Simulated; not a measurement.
Computed results, one entry a study.

```cif
data_ba2tmnbo6
_symmetry_space_group_name_H-M 'Fm-3m'
_symmetry_Int_Tables_number 225
_cell_length_a 8.4976
_cell_length_b 8.4976
_cell_length_c 8.4976
_cell_angle_alpha 90.000
_cell_angle_beta 90.000
_cell_angle_gamma 90.000
_cell_volume 613.60
loop_
_atom_site_label
_atom_site_type_symbol
_atom_site_symmetry_multiplicity
_atom_site_Wyckoff_symbol
_atom_site_fract_x
_atom_site_fract_y
_atom_site_fract_z
_atom_site_occupancy
Tm1 Tm 4 b 0.50000 0.00000 0.00000 1
Ba1 Ba 8 c 0.25000 0.75000 0.75000 1
Nb1 Nb 4 a 0.00000 0.00000 0.00000 1
O1 O 24 e 0.76126 0.00000 0.00000 1
_calc_subject 'Effective band structure of Ba2TmNbO6'
_calc_method 'DFT, LDA+U, plane-wave PAW, default files, scalar-relativistic'
_calc_program 'unnamed code'
_calc_settings 'cutoff 420 eV, 6×6×6 k-mesh, Fermi-Dirac occupations, smearing width 0.02 eV, collinear spin, photon energies (21.2, 60, 150, 1486.7, 5950) eV, gaussian fwhm 0.3 eV, lorentzian fwhm at zero 0.1 eV, sample temperature 300 K, light linear, emission gaussian fwhm 0.2 eV, DOS k mesh 8×8×8, DOS method tetrahedron, spectral half width 0.2 eV, supercell matrix ([0, 1, 1], [1, 0, 1], [1, 1, 0]), primitive lattice ([4.248793, 0.0, 0.0], [0.0, 4.248793, 0.0], [0.0, 0.0, 4.248793]) Å, paw, starting moments 2 0 0 0 0 0 0 0 0 0 μB'
_calc_cost '1 run, 64 s in all on 4 threads of Intel Xeon Platinum 8488C (Sapphire Rapids), shared host (the runs of this entry)'
_calc_notes 'In doubt: a part-filled 4f shell, where there is one, can sit in one of many states, so energies may not be the lowest and differences between runs may mislead; derivatives with an open 4f shell can jump between states, which bears on forces and vibrations. The run is spin-polarised, with a total moment of 2.00 μB a cell (absolute 2.02). The program’s warnings: moment headroom below auto and open shell order search. Band theory can’t give the multiplets or the screened and unscreened peaks that open f shells show in photoemission, so the f part is a rough guide. Spin–orbit coupling is left out, which matters for the heavy atoms here. Semilocal Kohn–Sham gaps are too small.'
_calc_least_gap_of_the_main_run_on_its_meshes_and_path '2.67 eV'
_calc_valence_top_among_the_solved_points '0.00 eV, weight 0.97 at (0.50, 0.50, 0.50) of the small cell's zone'
_calc_conduction_bottom_among_the_solved_points '2.67 eV, weight 0.50 at (0.75, 0.75, 0.75) of the small cell's zone'
_calc_weight_of_the_stored_levels_near_the_edges_6_ev_each_way_at_most_held_by_levels_of_under_half_a_state '10 %, in 6.5 levels a point'
_calc_strongest_listed_peak_within_13_ev_of_the_zero_at_1486p7_ev '10.3 eV binding, mostly Ba 5p'
_calc_strongest_listed_peak_within_13_ev_of_the_zero_at_21p2_ev '0.7 eV binding, mostly O 2p'
_calc_tm_4f_centre_of_the_filled_part '-4.27 eV (12.1 states an atom)'
```

[Logs are printed without paths, hosts, clocks, repeated set-up lines and the standing remarks that a program may print on its own settings, such as how far it seeks lower states.]

[Hosts, paths, dates, database ids (printed as entryN), source tags and the programs' standing remarks are cut or masked in the printed files.]

[Maps of the electrostatic potential energy from the program leave out the sawtooth potential of an applied field or a dipole correction, so their vacuum need not be flat; work functions include it.]
